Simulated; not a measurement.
**V_O (site 1) (+1) in a 56-atom cell of K2MoO4 (C2/m)**

How does the lattice of K2MoO4 (C2/m) respond to V_O (site 1) at charge +1, and which states lie at the filling edge? The model is a cell of 56 host atoms with 1 O taken out.

Method: plane-wave PAW DFT, r2SCAN; relaxation and single points of a defect supercell at fixed charge in a uniform background.

## 1. The starting structure

The cell holds 55 atoms: 16 K, 8 Mo and 31 O. Cell: a = 9.648 Å, b = 11.349 Å, c = 13.749 Å, α = 43.9°, β = 91.5°, γ = 81.4°. It derives from K2MoO4 (space group C2/m). Nearest the centre at fractional (0.347, 0.728, 0.415): Mo23 at 1.77 Å, K9 at 2.76 Å, K1 at 2.77 Å, O54 at 2.87 Å, O35 at 2.89 Å, K5 at 2.89 Å, O42 at 2.89 Å, K14 at 2.92 Å. The cell carries charge +1.

Known beforehand: the electronic dielectric constant, (2.71, 2.75, 2.72), and the static one, principal values (5.40, 6.49, 13.84), from a response run on this crystal (DFPT, PBEsol) at that run's own cell.

The cell's shortest repeat is 9.6 Å.

Spin is on, and the cell's moment is fixed at 1 μB.

## 2. Geometry, r2SCAN

Each atom starts 0.05 Å or so off its site in a random direction. Forces are taken at the zone centre alone. The cell holds 1 electron fewer than the neutral one, with a uniform background that keeps it neutral on the whole. The electron count is odd, so at least one spin is unpaired; this run locks the moment at 1 μB.

qp1_M1.relax_smeared/input.yaml reads:

```yaml
crystal:
  lattice:
    - [-3.24440749, 6.0502885, 6.77810186]
    - [9.10193023, 0.0, 6.77919151]
    - [12.34633772, 6.0502885, 0.00108965]
  atoms:
    - { symbol: K, position: [0.13735047, 0.62741557, 0.36264953] }
    - { symbol: K, position: [0.13735047, 0.62741557, 0.86264953] }
    - { symbol: K, position: [0.63735047, 0.12741557, 0.36264953] }
    - { symbol: K, position: [0.63735047, 0.12741557, 0.86264953] }
    - { symbol: K, position: [0.36264953, 0.87258443, 0.13735047] }
    - { symbol: K, position: [0.36264953, 0.87258443, 0.63735047] }
    - { symbol: K, position: [0.86264953, 0.37258443, 0.13735047] }
    - { symbol: K, position: [0.86264953, 0.37258443, 0.63735047] }
    - { symbol: K, position: [0.20400333, 0.04821724, 0.29599667] }
    - { symbol: K, position: [0.20400333, 0.04821724, 0.79599667] }
    - { symbol: K, position: [0.70400333, 0.54821724, 0.29599667] }
    - { symbol: K, position: [0.70400333, 0.54821724, 0.79599667] }
    - { symbol: K, position: [0.29599667, 0.45178276, 0.20400333] }
    - { symbol: K, position: [0.29599667, 0.45178276, 0.70400333] }
    - { symbol: K, position: [0.79599667, 0.95178276, 0.20400333] }
    - { symbol: K, position: [0.79599667, 0.95178276, 0.70400333] }
    - { symbol: Mo, position: [0.47520358, 0.29985052, 0.02479642] }
    - { symbol: Mo, position: [0.47520358, 0.29985052, 0.52479642] }
    - { symbol: Mo, position: [0.97520358, 0.79985052, 0.02479642] }
    - { symbol: Mo, position: [0.97520358, 0.79985052, 0.52479642] }
    - { symbol: Mo, position: [0.02479642, 0.20014948, 0.47520358] }
    - { symbol: Mo, position: [0.02479642, 0.20014948, 0.97520358] }
    - { symbol: Mo, position: [0.52479642, 0.70014948, 0.47520358] }
    - { symbol: Mo, position: [0.52479642, 0.70014948, 0.97520358] }
    - { symbol: O, position: [0.41456486, 0.51080497, 0.34698162] }
    - { symbol: O, position: [0.41456486, 0.51080497, 0.84698162] }
    - { symbol: O, position: [0.91456486, 0.01080497, 0.34698162] }
    - { symbol: O, position: [0.91456486, 0.01080497, 0.84698162] }
    - { symbol: O, position: [0.34698162, 0.72764855, 0.41456486] }
    - { symbol: O, position: [0.34698162, 0.72764855, 0.91456486] }
    - { symbol: O, position: [0.84698162, 0.22764855, 0.41456486] }
    - { symbol: O, position: [0.84698162, 0.22764855, 0.91456486] }
    - { symbol: O, position: [0.08543514, 0.98919503, 0.15301838] }
    - { symbol: O, position: [0.08543514, 0.98919503, 0.65301838] }
    - { symbol: O, position: [0.58543514, 0.48919503, 0.15301838] }
    - { symbol: O, position: [0.58543514, 0.48919503, 0.65301838] }
    - { symbol: O, position: [0.15301838, 0.77235145, 0.08543514] }
    - { symbol: O, position: [0.15301838, 0.77235145, 0.58543514] }
    - { symbol: O, position: [0.65301838, 0.27235145, 0.08543514] }
    - { symbol: O, position: [0.65301838, 0.27235145, 0.58543514] }
    - { symbol: O, position: [0.13588751, 0.2234275, 0.36411249] }
    - { symbol: O, position: [0.13588751, 0.2234275, 0.86411249] }
    - { symbol: O, position: [0.63588751, 0.7234275, 0.36411249] }
    - { symbol: O, position: [0.63588751, 0.7234275, 0.86411249] }
    - { symbol: O, position: [0.36411249, 0.2765725, 0.13588751] }
    - { symbol: O, position: [0.36411249, 0.2765725, 0.63588751] }
    - { symbol: O, position: [0.86411249, 0.7765725, 0.13588751] }
    - { symbol: O, position: [0.86411249, 0.7765725, 0.63588751] }
    - { symbol: O, position: [0.47505608, 0.1434242, 0.02494392] }
    - { symbol: O, position: [0.47505608, 0.1434242, 0.52494392] }
    - { symbol: O, position: [0.97505608, 0.6434242, 0.02494392] }
    - { symbol: O, position: [0.97505608, 0.6434242, 0.52494392] }
    - { symbol: O, position: [0.02494392, 0.3565758, 0.47505608] }
    - { symbol: O, position: [0.02494392, 0.3565758, 0.97505608] }
    - { symbol: O, position: [0.52494392, 0.8565758, 0.47505608] }
    - { symbol: O, position: [0.52494392, 0.8565758, 0.97505608] }
  supercell: [1, 1, 1]
  defects: [{ vacancy: 28 }]
total_charge: 1
basis:
  ecutwfc: 500
  xc_grid: 2
hamiltonian:
  xc: r2scan
kpoints:
  mp_grid: { grid: [1, 1, 1] }
magnetization:
  spin_polarized: true
  initial_magnetization: 1
  spin_locking: { lock_magnetization: hard }
scf:
  occupations: { method: fermi_dirac, width: 0.01 }
  max_iter: 100
output:
  forces: true
  charged_corrections:
    epsilon: [2.71, 2.75, 2.72]
    static_epsilon: [[6.43, 0.0, -0.24], [0.0, 13.84, 0.0], [-0.24, 0.0, 5.46]]
relax:
  f_tol: 0.01
  max_steps: 80
  random_displacement: { amplitude: 0.05, seed: 7 }
checkpoint:
  write: "../qp1_M1.relax_smeared.run"
  compress: false
  write_wavefunctions: true
  write_every: 100000
```

The run is started by

```bash
$ dft run input.yaml --threads 4 --pin off --max-ram 7536MiB --backend cpu --events-out ev --progress --plain --runs-dir out
```

Numbers of over 12 decimals in the logs are rounded to 6 here.

The program printed:

```text
[... repeated set-up lines and file paths are left out, and long positions are rounded to six places ...]
Warning: This run holds its total moment fixed (magnetization.spin_locking.lock_magnetization: hard) and mixes its density by anderson or broyden (scf.mixing.algorithm, typed or taken by auto). [...]
Engine: dft, x86_64-unknown-linux-gnu
Pseudopotentials: kind: paw
Pseudopotential: K, paw, valence charge 9, recommended cutoff 500 eV (meta_gga), K.paw
Pseudopotential: Mo, paw, valence charge 14, recommended cutoff 500 eV (meta_gga), Mo.paw
Pseudopotential: O, paw, valence charge 6, recommended cutoff 500 eV (meta_gga), O.paw
Functional definition: r2SCAN
  parameter k0 = 0.174
  parameter k1 = 0.065
  parameter a1 = 4.9479
  exchange = r2scan_x(k0 = k0, k1 = k1, a1 = a1)
  correlation = r2scan_c
Crystal: 55 atoms, lattice volume = 1012.676 Å³
Basis set: ecut = 500 eV, 25695 PW (Γ), exchange–correlation on 144×180×216 points (8 copies of the dense FFT grid, shifted against one another)
Bands: 276, of which v1, the nominal top of the filled ones, is band 221 counted from 1 (220 counted from 0)
Symmetry: 1 space group operations
k-points: 1
Non-local potential: K, projectors of the file, l = 0: 3, l = 1: 2, l = 2: 2
Non-local potential: Mo, projectors of the file, l = 0: 3, l = 1: 2, l = 2: 2, l = 3: 1
Non-local potential: O, projectors of the file, l = 0: 2, l = 1: 2, l = 2: 1
PAW form: soft (Blöchl's): semilocal exchange-correlation on the pseudo side does not see the compensation charge
PAW frozen core: K, regenerated for the run's functional (the file was generated under x = pbe(κ = 0.804, μ = 0.219515), c = pbe(β = 0.066725))
PAW frozen core: Mo, regenerated for the run's functional (the file was generated under x = pbe(κ = 0.804, μ = 0.219515), c = pbe(β = 0.066725))
PAW frozen core: O, regenerated for the run's functional (the file was generated under x = pbe(κ = 0.804, μ = 0.219515), c = pbe(β = 0.066725))
PAW one-centre angular grid: K, 302 points (default); XC on 160 Gauss nodes
PAW one-centre angular grid: Mo, 590 points (default); XC on 160 Gauss nodes
PAW one-centre angular grid: O, 302 points (default); XC on 160 Gauss nodes
Initial density: superposition of atomic densities (chi_scale 0.1, normalization cell, long waves kept (reshape's long-wave potential 0.25 eV rms))
Starting moments: Σ|m| = 1 μB on 55 of 55 sites
Initial wavefunctions: pseudopotential atomic-orbital guess
Functional: x = r2scan, c = r2scan; τ floored in thin density (d = 2e-4 eV/Å³)
SCF iter   1: F=—  HF=-82042.240584 eV  |F-HF|=—  |Δ(HF+E_count)|=         —  Δρ=4.19e-2 (↑4.18e-2 ↓4.19e-2)  dr2=1.58e2  dr2_τ=1.62e0  dr2_m=4.53e-2  M=1.000 μB ∫|m|=1.029 μB  β_m=1.00  ethr=3.10e-3  ⟨swp⟩=7.0  Hψ=2316  notcnv=0  defer=48
preconditioner: auto → Resta (q_TF=auto, 2.375 Å⁻¹)  ε∞=3.4  [insulator: Δε(μ)=0.138 eV  Ē_g=14.044 eV  σ=0.010 eV  W_gap=1.00  n_scr=232 (ndim 8)  ℏωp=21.7 eV  f_vac=0.001  D(μ)=0.21/eV (n_scr^D=0)  ε∞_Penn≈3.4]
spin=Collinear: Resta preconditioning applied to the charge; magnetization (m = ρ↑ − ρ↓) channel mixes plain (no charge-response kernel on spin).
SCF iter   2: F=—  HF=-82066.219653 eV  |F-HF|=—  |Δ(HF+E_count)|=    2.40e1  Δρ=2.40e-2 (↑2.37e-2 ↓2.40e-2)  dr2=4.52e1  dr2_τ=4.26e-1  dr2_m=2.49e-2  M=1.000 μB ∫|m|=1.130 μB  β_m=1.00  ethr=3.10e-3  ⟨swp⟩=3.5  Hψ=1090  notcnv=0  defer=100  κ⁻¹=1.0e0(r=1)
SCF iter   3: F=—  HF=-82085.170132 eV  |F-HF|=—  |Δ(HF+E_count)|=    1.90e1  Δρ=1.11e-2 (↑1.11e-2 ↓1.11e-2)  dr2=6.73e0  dr2_τ=5.52e-1  dr2_m=6.51e-3  M=1.000 μB ∫|m|=1.216 μB  β_m=1.00  ethr=3.10e-3  ⟨swp⟩=6.0  Hψ=1055  notcnv=0  defer=98  κ⁻¹=5.1e-2(r=2)
SCF iter   4: F=—  HF=-82090.618191 eV  |F-HF|=—  |Δ(HF+E_count)|=    5.45e0  Δρ=7.60e-3 (↑7.60e-3 ↓7.59e-3)  dr2=2.18e0  dr2_τ=2.89e-2  dr2_m=1.06e-3  M=1.000 μB ∫|m|=1.120 μB  β_m=1.00  ethr=1.53e-3  ⟨swp⟩=6.5  Hψ=857  notcnv=0  defer=99  κ⁻¹=9.0e-3(r=3)
SCF iter   5: F=—  HF=-82092.132184 eV  |F-HF|=—  |Δ(HF+E_count)|=    1.51e0  Δρ=3.53e-3 (↑3.42e-3 ↓3.53e-3)  dr2=4.91e-1  dr2_τ=7.27e-3  dr2_m=1.24e-3  M=1.000 μB ∫|m|=1.084 μB  β_m=1.00  ethr=4.95e-4  ⟨swp⟩=9.5  Hψ=791  notcnv=0  defer=99  κ⁻¹=2.9e-3(r=4)
SCF iter   6: F=—  HF=-82092.236473 eV  |F-HF|=—  |Δ(HF+E_count)|=   1.04e-1  Δρ=1.70e-3 (↑1.69e-3 ↓1.70e-3)  dr2=1.10e-1  dr2_τ=1.76e-3  dr2_m=3.32e-4  M=1.000 μB ∫|m|=1.093 μB  β_m=1.00  ethr=1.11e-4  ⟨swp⟩=9.0  Hψ=1113  notcnv=0  defer=100  κ⁻¹=7.6e-4(r=5)
SCF iter   7: F=—  HF=-82092.269015 eV  |F-HF|=—  |Δ(HF+E_count)|=         —  Δρ=8.27e-4 (↑8.27e-4 ↓7.95e-4)  dr2=2.01e-2  dr2_τ=4.71e-4  dr2_m=1.71e-4  M=1.000 μB ∫|m|=1.119 μB  β_m=1.00  ethr=2.48e-5  ⟨swp⟩=7.0  Hψ=1057  notcnv=0  defer=101  κ⁻¹=7.6e-4(r=5)
SCF iter   8: F=—  HF=-82092.289735 eV  |F-HF|=—  |Δ(HF+E_count)|=   2.07e-2  Δρ=5.82e-4 (↑5.82e-4 ↓5.74e-4)  dr2=1.06e-2  dr2_τ=2.12e-4  dr2_m=2.59e-5  M=1.000 μB ∫|m|=1.124 μB  β_m=1.00  ethr=4.57e-6  ⟨swp⟩=4.5  Hψ=663  notcnv=0  defer=99  κ⁻¹=2.6e-5(r=6)
SCF iter   9: F=—  HF=-82092.307775 eV  |F-HF|=—  |Δ(HF+E_count)|=   1.80e-2  Δρ=2.12e-4 (↑2.12e-4 ↓2.10e-4)  dr2=9.52e-4  dr2_τ=2.71e-5  dr2_m=3.55e-5  M=1.000 μB ∫|m|=1.132 μB  β_m=1.00  ethr=2.39e-6  ⟨swp⟩=5.0  Hψ=971  notcnv=0  defer=99  κ⁻¹=1.4e-6(r=7)
SCF iter  10: F=—  HF=-82092.308316 eV  |F-HF|=—  |Δ(HF+E_count)|=   5.41e-4  Δρ=9.76e-5 (↑9.76e-5 ↓9.35e-5)  dr2=1.89e-4  dr2_τ=5.34e-6  dr2_m=2.19e-6  M=1.000 μB ∫|m|=1.122 μB  β_m=1.00  ethr=2.16e-7  ⟨swp⟩=2.0  Hψ=1006  notcnv=0  defer=98  κ⁻¹=4.5e-7(r=8)
SCF iter  11: F=—  HF=-82092.308580 eV  |F-HF|=—  |Δ(HF+E_count)|=   2.64e-4  Δρ=3.92e-5 (↑3.44e-5 ↓3.92e-5)  dr2=3.22e-5  dr2_τ=1.05e-6  dr2_m=2.15e-6  M=1.000 μB ∫|m|=1.120 μB  β_m=1.00  ethr=4.29e-8  ⟨swp⟩=2.0  Hψ=986  notcnv=0  defer=98  κ⁻¹=3.7e-7(r=8)
SCF iter  12: F=—  HF=-82092.308626 eV  |F-HF|=—  |Δ(HF+E_count)|=   4.62e-5  Δρ=1.88e-5 (↑1.77e-5 ↓1.88e-5)  dr2=9.83e-6  dr2_τ=2.31e-7  dr2_m=4.43e-7  M=1.000 μB ∫|m|=1.122 μB  β_m=1.00  ethr=7.31e-9  ⟨swp⟩=2.0  Hψ=970  notcnv=0  defer=98  κ⁻¹=7.1e-7(r=8)
SCF iter  13: F=—  HF=-82092.308638 eV  |F-HF|=—  |Δ(HF+E_count)|=   1.20e-5  Δρ=7.81e-6 (↑7.81e-6 ↓7.52e-6)  dr2=1.73e-6  dr2_τ=3.80e-8  dr2_m=9.65e-8  M=1.000 μB ∫|m|=1.123 μB  β_m=1.00  ethr=2.23e-9  ⟨swp⟩=2.0  Hψ=984  notcnv=0  defer=98  κ⁻¹=5.2e-7(r=8)
SCF iter  14: F=—  HF=-82092.308639 eV  |F-HF|=—  |Δ(HF+E_count)|=   2.32e-7  Δρ=7.41e-6 (↑4.44e-6 ↓7.41e-6)  dr2=8.58e-7  dr2_τ=2.99e-8  dr2_m=1.56e-7  M=1.000 μB ∫|m|=1.123 μB  β_m=1.00  ethr=3.92e-10  ⟨swp⟩=1.5  Hψ=1542  notcnv=0  κ⁻¹=7.4e-7(r=8)
[...]
SCF iter   4: F=—  HF=-82094.458005 eV  |F-HF|=—  |Δ(HF+E_count)|=   1.58e-5  Δρ=2.09e-5 (↑1.98e-5 ↓2.09e-5)  dr2=9.78e-6  dr2_τ=2.14e-7  dr2_m=1.01e-7  M=1.000 μB ∫|m|=1.133 μB  β_m=1.00  ethr=2.08e-8  ⟨swp⟩=2.0  Hψ=941  notcnv=0  defer=98  κ⁻¹=4.1e-4(r=3)
SCF iter   5: F=—  HF=-82094.458009 eV  |F-HF|=—  |Δ(HF+E_count)|=   4.48e-6  Δρ=7.17e-6 (↑7.17e-6 ↓6.96e-6)  dr2=1.57e-6  dr2_τ=2.73e-8  dr2_m=1.44e-8  M=1.000 μB ∫|m|=1.134 μB  β_m=1.00  ethr=2.22e-9  ⟨swp⟩=2.0  Hψ=987  notcnv=0  defer=98  κ⁻¹=1.3e-4(r=4)
SCF iter   6: F=—  HF=-82094.458010 eV  |F-HF|=—  |Δ(HF+E_count)|=   6.60e-7  Δρ=3.48e-6 (↑3.38e-6 ↓3.48e-6)  dr2=3.33e-7  dr2_τ=7.34e-9  dr2_m=6.37e-9  M=1.000 μB ∫|m|=1.134 μB  β_m=1.00  ethr=3.57e-10  ⟨swp⟩=2.0  Hψ=939  notcnv=0  defer=98  κ⁻¹=2.1e-5(r=5)
SCF iter   7: F=—  HF=-82094.458010 eV  |F-HF|=—  |Δ(HF+E_count)|=   2.36e-7  Δρ=1.92e-6 (↑1.92e-6 ↓1.83e-6)  dr2=1.12e-7  dr2_τ=2.22e-9  dr2_m=9.73e-10  M=1.000 μB ∫|m|=1.134 μB  β_m=1.00  ethr=7.54e-11  ⟨swp⟩=2.0  Hψ=980  notcnv=0  defer=98  κ⁻¹=5.0e-6(r=6)
SCF iter   8: F=—  HF=-82094.458010 eV  |F-HF|=—  |Δ(HF+E_count)|=   4.96e-8  Δρ=9.43e-7 (↑7.97e-7 ↓9.43e-7)  dr2=2.68e-8  dr2_τ=4.37e-10  dr2_m=1.11e-9  M=1.000 μB ∫|m|=1.134 μB  β_m=1.00  ethr=2.27e-11  ⟨swp⟩=3.5  Hψ=1443  notcnv=0  κ⁻¹=1.1e-6(r=7)
SCF iter   9: F=-82094.458010 eV  HF=-82094.458010 eV  |F-HF|=3.70e-9  |Δ(HF+E_count)|=   9.15e-9  Δρ=4.74e-7 (↑4.18e-7 ↓4.74e-7)  dr2=9.30e-9  dr2_τ=1.03e-10  dr2_m=1.60e-10  M=1.000 μB ∫|m|=1.134 μB  ethr=6.07e-12  ⟨swp⟩=3.0  Hψ=1390  notcnv=0
SCF 9 converged in 9 iterations: F = -82094.458010 eV  dr2 = 9.30e-9
relax step   9: F+E_penalty+E_count = -82094.45801041 eV  Δ(F+E_penalty+E_count) = -3.637e-5 eV  max|allowed force component| = 5.407e-3 eV/Å  Δτ_max = 0.0076 Å  (9 SCF iters, accepted)
NSCF: frozen V_eff on 1 k-points
the band table was solved once a step of the walk had ended and its energy, with any forces and stress, was formed, with the checks that follow a solve (2179 applications of the Hamiltonian). They found nothing against the state; [...]
iter 1 solved again at ethr=1.00e-12 eV; its pass at ethr=3.10e-3 eV (dr2=3.27e-9 eV) is discarded
SCF iter   1: F=—  HF=-82094.458010 eV  |F-HF|=—  |Δ(HF+E_count)|=         —  Δρ=3.26e-7 (↑3.08e-7 ↓3.26e-7)  dr2=3.36e-9  dr2_τ=6.23e-11  dr2_m=8.14e-11  M=1.000 μB ∫|m|=1.134 μB  β_m=1.00  ethr=1.00e-12  ⟨swp⟩=2.0  Hψ=1966  notcnv=0
SCF iter   2: F=-82094.458010 eV  HF=-82094.458010 eV  |F-HF|=2.36e-9  |Δ(HF+E_count)|=   2.53e-9  Δρ=3.50e-7 (↑3.32e-7 ↓3.50e-7)  dr2=5.74e-9  dr2_τ=6.73e-11  dr2_m=4.34e-11  M=1.000 μB ∫|m|=1.134 μB  ethr=1.00e-12  ⟨swp⟩=1.0  Hψ=1535  notcnv=0
SCF 10 converged in 2 iterations: F = -82094.458010 eV  dr2 = 5.74e-9
NSCF: frozen V_eff on 1 k-points
the band table was solved once a step of the walk had ended and its energy, with any forces and stress, was formed, with the checks that follow a solve (1688 applications of the Hamiltonian). They found nothing against the state; [...]
SCF converged after 2 iterations
Stability not checked: this state was not tested for a lower state beside it, because the mixer in use, unlike msr1, does not test its closes by its own steps (another_mixer; see scf.mixing.algorithm and scf.lower_state_search)
Magnetization: 1.0000 μB (221.0000 up, 220.0000 down)
Absolute magnetization: 1.1366 μB (∫|ρ↑−ρ↓|, with the PAW one-centre terms)
Spin contamination: 0.0048 ħ² per cell (⟨S²⟩ above its minimum at these occupations)
Per-site moments (μB) at R_I (Å): [(0.000526875, 1.087240), (1.561736364425575e-5, 1.118490), (5.5586172405719034e-5, 1.126107), [... 52 left out ...]
Free energy (F): -82094.458010 eV
Harris-Foulkes:  -82094.458010 eV  (|F-HF|=2.36e-9)
Internal energy: -82094.458010 eV  (E = F + TS)
E sigma→0 (E₀):  -82094.458010 eV
Fermi energy:    4.939424 (↑ 5.229655, ↓ 4.478954) eV
--- Per-component energies (eV) ---
  E_band       = -4646.643645
  E_kinetic    = 13002.097780
  E_local      = -36463.959654  (includes V_loc(G=0)·N_el)
  E_nonlocal   = 2790.437407
  E_hartree    = 13233.395310
  E_xc         = -5831.023203
  E_vxc        = -8299.990058  (∫ρ·V_xc dr)
  E_paw        = -43284.533247  (= ΣΔE_a)
  E_vpaw       = -2679.303053  (= ΣTr[D̂ρ^β])
  E_aug_tail   = 0.031182  (compensation charges beyond the density's cutoff)
  E_vtau       = 537.251343  (kinetic-family band-sum trace: ∫τ·v_τ [+ j·A + Jᵃ·Aᵃ] dr)
  E_ewald      = -25535.004826
  E_core_change = -5.898759  (= ΣΔE_core)
  E_smearing   = -0.000000  (= −TS)
  E_closure    = 0.000000  (closes the sum)
  E_deformation_potential = 12.881619  (in the stress; not in F)
  Σ components = -82094.458010   (vs F -82094.458010, Δ=0.00e0)
--- Forces (eV/Å), atoms counted from 1 ---
  atom   1  K     -0.00029910     0.00044144    -0.00144160
  atom   2  K      0.00036204     0.00007744     0.00035133
  [... 2 atoms left out ...]
  atom   5  K     -0.00113665     0.00026443    -0.00048127
  [... 3 atoms left out ...]
  atom   9  K      0.00002510    -0.00122366    -0.00088830
  [... 4 atoms left out ...]
  atom  14  K      0.00161331     0.00013796     0.00098821
  [... 8 atoms left out ...]
  atom  23  Mo    -0.00541565     0.00186615    -0.00249386
  [... 1 atom left out ...]
  atom  25  O      0.00164944    -0.00125761     0.00208773
  [... 6 atoms left out ...]
  atom  32  O     -0.00091127    -0.00033702    -0.00009411
  [... 2 atoms left out ...]
  atom  35  O      0.00117657    -0.00305840     0.00256867
  [... 6 atoms left out ...]
  atom  42  O      0.00419817     0.00088913     0.00122109
  [... 11 atoms left out ...]
  atom  54  O      0.00004855     0.00100237    -0.00007839
  [... 1 atom left out ...]
  max |Σ_I F_I| component: 1.18e-3 eV/Å
--- Charged-cell corrections in eV (Makov–Payne, q = +1.000 e, ε = [[6.430, 0.000, -0.240], [0.000, 13.840, 0.000], [-0.240, 0.000, 5.460]]) ---
  F (periodic)     = -82094.458010  (uncorrected; the corrections below are reported, never added to it)
  E_corr1          = +0.249419  (monopole, q²α_M/2ε̄L, of the cell on which ε is isotropic)
  F Makov-Payne    = -82094.208591  (F + E_corr1; no measured alignment; for a localised charge, not one spread in a band: unchecked)
  no potential alignment in this run, which stands beside a crystal: run the host's input off dft write-host-input, and read the two finished runs by dft place-levels (neither reads a slab, a wire or a sheet, whose cell leaves a vacuum)
--- Band table (eV) ---
  k-point 0 ↑: bands = ["-59.7708", "-59.0019", "-58.9573", "-58.9164", [... 268 left out ...] "11.9428", "12.0915", "12.1399", "12.1635"]
  k-point 0 ↓: bands = ["-59.3124", "-59.0015", "-58.9574", "-58.9159", [... 268 left out ...] "11.9526", "12.1134", "12.1486", "12.1770"]
--- Relaxed structure (9 steps of the walk, 9 accepted, 0 SCFs on fresh bases) ---
  F+E_penalty+E_count = -82094.45801041 eV   max|allowed force component| = 5.407e-3 eV/Å
  atoms:
    - { symbol: K, position: [0.119161, 0.627134, 0.355268] }
    - { symbol: K, position: [0.136590, 0.625966, 0.864192] }
    [... 2 atoms left out ...]
    - { symbol: K, position: [0.358234, 0.886090, 0.111817] }
    [... 3 atoms left out ...]
    - { symbol: K, position: [0.193562, 0.075466, 0.282889] }
    [... 4 atoms left out ...]
    - { symbol: K, position: [0.298194, 0.427350, 0.730645] }
    [... 8 atoms left out ...]
    - { symbol: Mo, position: [0.529330, 0.700141, 0.473865] }
    [... 1 atom left out ...]
    - { symbol: O, position: [0.409265, 0.531375, 0.357075] }
    [... 6 atoms left out ...]
    - { symbol: O, position: [0.099273, 0.978117, 0.163731] }
    [... 2 atoms left out ...]
    - { symbol: O, position: [0.584827, 0.494868, 0.650795] }
    [... 6 atoms left out ...]
    - { symbol: O, position: [0.627838, 0.729265, 0.356609] }
    [... 11 atoms left out ...]
    - { symbol: O, position: [0.502682, 0.870372, 0.456454] }
    [... 1 atom left out ...]
```

Wall time 3.2 min (4 threads of Intel Xeon Platinum 8488C (Sapphire Rapids), shared host); peak memory 2.9 GiB.

Relaxation path:

```tsv
step	energy less that of the first step (eV)	largest force component (eV/Å)
1	0.0000	5.3300
2	-1.8854	1.0808
3	-2.1200	0.1507
4	-2.1378	0.0763
5	-2.1470	0.0311
6	-2.1489	0.0244
7	-2.1492	0.0065
8	-2.1493	0.0055
9	-2.1494	0.0054
```

The atoms that moved most (Å, from the sites as typed, ahead of the random displacement, the mean shift of all atoms taken out):

```tsv
atom	dx	dy	dz	length
O25	0.325	0.035	0.105	0.343
O37	-0.272	-0.012	0.024	0.274
K5	-0.182	-0.175	0.064	0.261
K14	0.095	0.180	-0.149	0.252
O54	-0.036	-0.241	-0.055	0.250
O49	0.125	-0.166	0.073	0.220
K9	0.116	-0.137	0.116	0.213
K1	-0.039	-0.149	-0.123	0.197
```

The largest force component ends at 0.0054 eV/Å, within the tolerance of 0.01 eV/Å. The energy fell by 2.15 eV, counted from the randomly displaced start.

Neighbours of the ideal centre at the end:

```tsv
atom	distance (Å)
Mo23	1.803
O54	2.691
O42	2.843
O25	2.847
O35	2.869
K1	2.966
K9	2.977
O32	3.016
O37	3.047
```

(Part 1 of 2 ends here.)

[Logs are printed without paths, hosts, clocks, repeated set-up lines and the standing remarks that a program may print on its own settings, such as how far it seeks lower states.]

[Hosts, paths, dates, database ids (printed as entryN), source tags and the programs' standing remarks are cut or masked in the printed files.]

[A defect's name tells the site on which it was built; relaxed atoms can leave that site.]

[For some hosts the program warned that the k-mesh of the response run may be too coarse for force constants and the static dielectric constant; such warnings are not shown here.]
